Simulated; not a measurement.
## Starting-point dependence of the GW gap of VBiO4 (I4_1/a)

One-shot GW is not self-consistent; how far does the start matter for VBiO4 (I4_1/a)?

Program: an electronic-structure code. Level of theory: G0W0 on several functionals, plane waves, PAW. Results are calculated unless marked as measured.

Report form: the programs' logs are mostly left out.

In doubt: masses and optical values from hybrid runs of this build are listed as unsure (steps 6, 7, 8), which bears on the screening that GW takes from such a start.

## Step 1: Set-up

Symmetry: I4_1/a, No. 88, tetragonal system. The conventional cell has a = 5.122 Å, b = 5.122 Å, c = 11.592 Å, α = 90.00°, β = 90.00°, γ = 90.00°. Nearest to V lie 4 O at 1.73 Å. Bi has 8 O at 2.42 to 2.47 Å nearest. Nearest to O lie 1 V at 1.73 Å and 2 Bi at 2.42 to 2.47 Å. Farther neighbours and most contacts between anions are not listed.

The cell and positions are those that the Materials Project relaxed with its own functionals (PBE, PBE+U or r2SCAN), kept fixed. Spin-orbit coupling is left out unless a step names it.

## Step 2: G0W0 on LDA

Now the one-shot GW correction: screening in the RPA, then the self-energy of the levels asked for. This step takes PAW set soft_1 files.

This step: G0W0 on LDA, plane waves, PAW; PAW set soft_1.

The input, input.yaml:

```yaml
crystal:
  lattice:
    - [-2.56105292, 2.56105292, 5.7960647]
    - [2.56105292, -2.56105292, 5.7960647]
    - [2.56105292, 2.56105292, -5.7960647]
  atoms:
    - { symbol: V, position: [0.5, 0.5, 0.0] }
    - { symbol: V, position: [0.25, 0.75, 0.5] }
    - { symbol: Bi, position: [0.0, 0.0, 0.0] }
    - { symbol: Bi, position: [0.75, 0.25, 0.5] }
    - { symbol: O, position: [0.17085109, 0.56190276, 0.89100626] }
    - { symbol: O, position: [0.31190276, 0.9208965, 0.89105167] }
    - { symbol: O, position: [0.02984483, 0.42085109, 0.10894833] }
    - { symbol: O, position: [0.6708965, 0.27984483, 0.10899374] }
    - { symbol: O, position: [0.0791035, 0.97015517, 0.39100626] }
    - { symbol: O, position: [0.72015517, 0.82914891, 0.39105167] }
    - { symbol: O, position: [0.57914891, 0.68809724, 0.60899374] }
    - { symbol: O, position: [0.43809724, 0.3291035, 0.60894833] }
kpoints:
  mp_grid: { grid: [4, 4, 4] }
hamiltonian:
  xc: lda
  pseudopotentials: { kind: paw, paw: { folder: soft_1 }, xc_functional: pbe }
scf:
  occupations: { method: fixed }
gw:
  n_empty_bands: 345
  ecut_chi: 100
  qp_bands: [v4, c4]
  qp_kpoints: band_edges
  screening: { model: contour_deformation }
```

Command:

```bash
dft run input.yaml --threads 3 --pin off --max-ram 92160MiB --backend cuda --events-out ev --progress --plain --runs-dir out --devices 1 --max-vram 13GiB
```

Wall time 39 s (1 × NVIDIA H100 80GB HBM3 (shared by 6 runs) with 3 threads of AMD EPYC 7R13 (Zen 3), shared host); peak memory 1.7 GiB; 64 s of CPU time.

This step gave:

| Quantity | Value |
| --- | --- |
| bands summed | 397 |
| RPA ε∞ on this mesh (eigenvalues) | 6.319, 7.596, 7.596 |
| plane waves in the screening matrix | 353 |
| q-points in the mesh | 64 |
| G0W0 gap on the mesh | 3.503 eV |
| k of the valence top | 0.25, -0.25, 0.25 |
| k of the conduction bottom | 0, -0.5, 0 |
| starting gap on the mesh | 2.171 eV |
| Z at the valence top | 0.7363 |
| Z at the conduction bottom | 0.7200 |
| least direct G0W0 gap on the computed points | 3.504 eV |

The gap on the mesh goes from 2.17 eV to 3.50 eV, a correction of +1.33 eV. Between the two edge states, bare exchange in place of the xc potential would open the gap by 10.46 eV, and correlation takes back 9.14 eV.

## Step 3: G0W0 on PBEsol

The same correction from a different start measures what one shot leaves open.

This step: G0W0 on PBEsol, plane waves, PAW; PAW set soft_1.

Edit input.yaml of step 2 so:

```diff
@@ -21,3 +21,3 @@
 hamiltonian:
-  xc: lda
+  xc: pbesol
   pseudopotentials: { kind: paw, paw: { folder: soft_1 }, xc_functional: pbe }
```

It took 37 s on 1 × NVIDIA H100 80GB HBM3 (shared by 6 runs) with 3 threads; peak memory 1.7 GiB; 64 s of CPU time.

This step gave:

| Quantity | Value |
| --- | --- |
| bands summed | 397 |
| RPA ε∞ on this mesh (eigenvalues) | 6.251, 7.503, 7.503 |
| plane waves in the screening matrix | 353 |
| q-points in the mesh | 64 |
| G0W0 gap on the mesh | 3.520 eV |
| k of the valence top | 0.25, -0.25, 0.25 |
| k of the conduction bottom | 0, -0.5, 0 |
| starting gap on the mesh | 2.190 eV |
| Z at the valence top | 0.7377 |
| Z at the conduction bottom | 0.7201 |
| least direct G0W0 gap on the computed points | 3.520 eV |

Against the run with 4×4×4 mesh, 345 empty bands, screening to 100 eV, PAW set soft_1 files on LDA, the gap moves by +0.017 eV.

## Step 4: G0W0 on PBE

This step: G0W0 on PBE, plane waves, PAW; PAW set soft_1.

Edit input.yaml of step 3 so:

```diff
@@ -21,4 +21,4 @@
 hamiltonian:
-  xc: pbesol
-  pseudopotentials: { kind: paw, paw: { folder: soft_1 }, xc_functional: pbe }
+  xc: pbe
+  pseudopotentials: { kind: paw, paw: { folder: soft_1 } }
 scf:
```

Elapsed: 72 s, on 1 × NVIDIA H100 80GB HBM3 (shared by 6 runs) with 3 threads; peak memory 1.7 GiB.

This step gave:

```
bands summed                                 : 397
RPA ε∞ on this mesh (eigenvalues)            : 6.099, 7.315, 7.315
plane waves in the screening matrix          : 353
G0W0 gap on the mesh                         : 3.494 eV
k of the valence top                         : 0, 0.25, 0.25
k of the conduction bottom                   : 0, -0.5, 0
starting gap on the mesh                     : 2.217 eV
least direct G0W0 gap on the computed points : 3.495 eV
```

Against the run with 4×4×4 mesh, 345 empty bands, screening to 100 eV, PAW set soft_1 files on PBEsol, the gap moves by −0.03 eV, while the start moved by +0.03 eV.

## Step 5: G0W0 on r2SCAN

This step: G0W0 on r2SCAN, plane waves, PAW; PAW set soft_1.

Edit input.yaml of step 4 so:

```diff
@@ -21,3 +21,3 @@
 hamiltonian:
-  xc: pbe
+  xc: r2scan
   pseudopotentials: { kind: paw, paw: { folder: soft_1 } }
```

Run time: 56 s. Hardware: 1 × NVIDIA H100 80GB HBM3 (shared by 6 runs) with 3 threads; peak memory 2.1 GiB.

Numbers from this step:

| Property | Result |
| --- | --- |
| bands summed | 397 |
| RPA ε∞ on this mesh (eigenvalues) | 5.491, 6.530, 6.530 |
| plane waves in the screening matrix | 353 |
| G0W0 gap on the mesh | 3.467 eV |
| k of the valence top | 0, 0.25, 0.25 |
| k of the conduction bottom | 0.25, -0.25, 0.25 |
| starting gap on the mesh | 2.462 eV |
| least direct G0W0 gap on the computed points | 3.468 eV |

Against the run with 4×4×4 mesh, 345 empty bands, screening to 100 eV, PAW set soft_1 files on PBE, the gap moves by −0.03 eV, while the start moved by +0.25 eV.

## Step 6: G0W0 on HSE06

This step: G0W0 on HSE06, plane waves, PAW; PAW set soft_1.

Edit input.yaml of step 5 so:

```diff
@@ -21,3 +21,3 @@
 hamiltonian:
-  xc: r2scan
+  xc: hse06
   pseudopotentials: { kind: paw, paw: { folder: soft_1 } }
```

The job ended after 2.2 min (1 × NVIDIA H100 80GB HBM3 (shared by 6 runs) with 3 threads; peak memory 2.6 GiB).

This step gave:

* bands summed: 397
* RPA ε∞ on this mesh (eigenvalues): 4.735, 5.425, 5.425
* plane waves in the screening matrix: 353
* G0W0 gap on the mesh: 3.656 eV
* k of the valence top: 0.25, -0.25, 0.25
* k of the conduction bottom: 0.25, -0.25, 0.25
* starting gap on the mesh: 3.339 eV
* least direct G0W0 gap on the computed points: 3.656 eV

Against the run with 4×4×4 mesh, 345 empty bands, screening to 100 eV, PAW set soft_1 files on r2SCAN, the gap moves by +0.19 eV, while the start moved by +0.88 eV.

## Step 7: G0W0 on PBE0

This step: G0W0 on PBE0, plane waves, PAW; PAW set soft_1.

Edit input.yaml of step 6 so:

```diff
@@ -21,3 +21,3 @@
 hamiltonian:
-  xc: hse06
+  xc: pbe0
   pseudopotentials: { kind: paw, paw: { folder: soft_1 } }
```

The job ended after 2.2 min (1 × NVIDIA H100 80GB HBM3 (shared by 6 runs) with 3 threads; peak memory 2.6 GiB; 3.6 min of CPU time).

Numbers from this step:

| Quantity | Value |
| --- | --- |
| bands summed | 397 |
| RPA ε∞ on this mesh (eigenvalues) | 4.400, 4.970, 4.970 |
| plane waves in the screening matrix | 353 |
| G0W0 gap on the mesh | 3.893 eV |
| k of the valence top | 0.25, -0.25, 0.25 |
| k of the conduction bottom | 0, -0.5, 0 |
| starting gap on the mesh | 4.054 eV |
| least direct G0W0 gap on the computed points | 3.893 eV |

Against the run with 4×4×4 mesh, 345 empty bands, screening to 100 eV, PAW set soft_1 files on HSE06, the gap moves by +0.24 eV, while the start moved by +0.72 eV.

## Step 8: G0W0 on Hartree-Fock

This step: G0W0 on Hartree-Fock, plane waves, PAW; PAW set soft_1.

Edit input.yaml of step 7 so:

```diff
@@ -21,3 +21,3 @@
 hamiltonian:
-  xc: pbe0
+  xc: hf
   pseudopotentials: { kind: paw, paw: { folder: soft_1 } }
```

Elapsed: 2.8 min, on 1 × NVIDIA H100 80GB HBM3 (shared by 6 runs) with 3 threads; peak memory 2.6 GiB.

This step gave:

```
bands summed                                 : 397
RPA ε∞ on this mesh (eigenvalues)            : 2.556, 2.694, 2.694
plane waves in the screening matrix          : 353
G0W0 gap on the mesh                         : 4.556 eV
k of the valence top                         : 0.25, -0.25, 0.25
k of the conduction bottom                   : 0, -0.5, 0
starting gap on the mesh                     : 10.69 eV
least direct G0W0 gap on the computed points : 4.571 eV
```

Against the run with 4×4×4 mesh, 345 empty bands, screening to 100 eV, PAW set soft_1 files on PBE0, the gap moves by +0.66 eV, while the start moved by +6.64 eV.

## Step 9: The starts together

All on the 4×4×4 mesh with 345 empty bands and screening to 100 eV. Times are wall times on 1 × NVIDIA H100 80GB HBM3 (shared by 6 runs) with 3 threads of AMD EPYC 7R13 (Zen 3), shared host, good to a factor of about two.

```tsv
start	starting gap (eV)	shift (eV)	G0W0 gap (eV)	RPA ε∞ (harmonic mean)	Z (valence, conduction)	time
LDA	2.17	+1.33	3.50	7.12	0.74, 0.72	39 s
PBEsol	2.19	+1.33	3.52	7.03	0.74, 0.72	37 s
PBE	2.22	+1.28	3.49	6.86	0.74, 0.72	72 s
r2SCAN	2.46	+1.01	3.47	6.14	0.75, 0.73	56 s
HSE06	3.34	+0.32	3.66	5.17	0.78, 0.76	2.2 min
PBE0	4.05	−0.16	3.89	4.76	0.79, 0.77	2.2 min
Hartree-Fock	10.69	−6.13	4.56	2.65	0.88, 0.87	2.8 min
```

The parts of the quasiparticle energy at the two band edges (eV; QP = start + Σx + Σc − Vxc):

```tsv
run	edge	start	Σx	Σc	Vxc	Z	QP
LDA	valence top	8.36	-24.48	3.19	-21.45	0.74	8.53
LDA	conduction bottom	10.55	-15.72	-5.95	-23.16	0.72	12.03
PBEsol	valence top	8.64	-24.45	3.24	-21.19	0.74	8.61
PBEsol	conduction bottom	10.84	-15.70	-5.88	-22.87	0.72	12.13
PBE	valence top	8.80	-24.61	3.36	-21.22	0.74	8.77
PBE	conduction bottom	11.02	-15.75	-5.89	-22.89	0.72	12.27
r2SCAN	valence top	8.51	-24.61	3.23	-21.54	0.75	8.68
r2SCAN	conduction bottom	10.97	-15.62	-5.94	-22.74	0.73	12.15
```

## Step 10: Outcome

```
G0W0@LDA          : 3.50 eV (start 2.17 eV)
G0W0@PBEsol       : 3.52 eV (start 2.19 eV)
G0W0@PBE          : 3.49 eV (start 2.22 eV)
G0W0@r2SCAN       : 3.47 eV (start 2.46 eV)
G0W0@HSE06        : 3.66 eV (start 3.34 eV)
G0W0@PBE0         : 3.89 eV (start 4.05 eV)
G0W0@Hartree-Fock : 4.56 eV (start 10.69 eV)
known limits      : not at the basis limit; no spin polarisation; d states lean on the start; no spin-orbit coupling
```

In words: The starting gaps span 8.52 eV and the G0W0 gaps 1.09 eV. Between LDA and Hartree-Fock, 1.05 eV of the 8.52 eV survives, 12 %. The order is not kept throughout: r2SCAN starts 0.25 eV above PBE and ends 0.03 eV below it, so orbitals matter beside the gap. Hartree-Fock screens less than LDA (ε∞ 2.65 against 7.12). Of the 1.05 eV by which its G0W0 gap is higher, the correlation part gives +2.98 eV, and exchange with the one-particle terms, which follow the orbitals, −1.93 eV. On PBE0 and Hartree-Fock the correction is negative: that start lies above its own G0W0 value. The smallest correction, −0.16 eV, is on PBE0, the start nearest to reproducing itself. Bands and cutoff are finite, so the gap is not at the basis limit. The miss can reach some tenths of an eV and take either sign; the mesh is an error of its own. The program warns that the mesh is coarse for exact exchange, which bears on the hybrid start's gap. Where an edge is built on 6p states of lead, bismuth or thallium, scalar-relativistic gaps usually stand too wide, by a few tenths to over one eV. The runs have no spin polarisation. For a closed low-spin shell that is the natural state; where a d or f shell is open it is a constraint, and the gap is then not the crystal's own. With d states at the gap, one-shot GW leans hard on its start. The many-body steps are scalar-relativistic: spin-orbit coupling is not in them.

[Paths, hosts, dates, memory and timing lines, banners, echoed tables and standing remarks are left out of the program output.]

[Logs are printed without paths, hosts, clocks, repeated set-up lines and the standing remarks that a program may print on its own settings, such as how far it seeks lower states.]

[Runs of the session that timed out or met a known fault of the program may be left out.]

[Cells called generated may have been cut or substituted from an entry of the Crystallography Open Database or the Materials Project.]

[Hosts, paths, dates, database ids (printed as entryN), source tags and the programs' standing remarks are cut or masked in the printed files.]
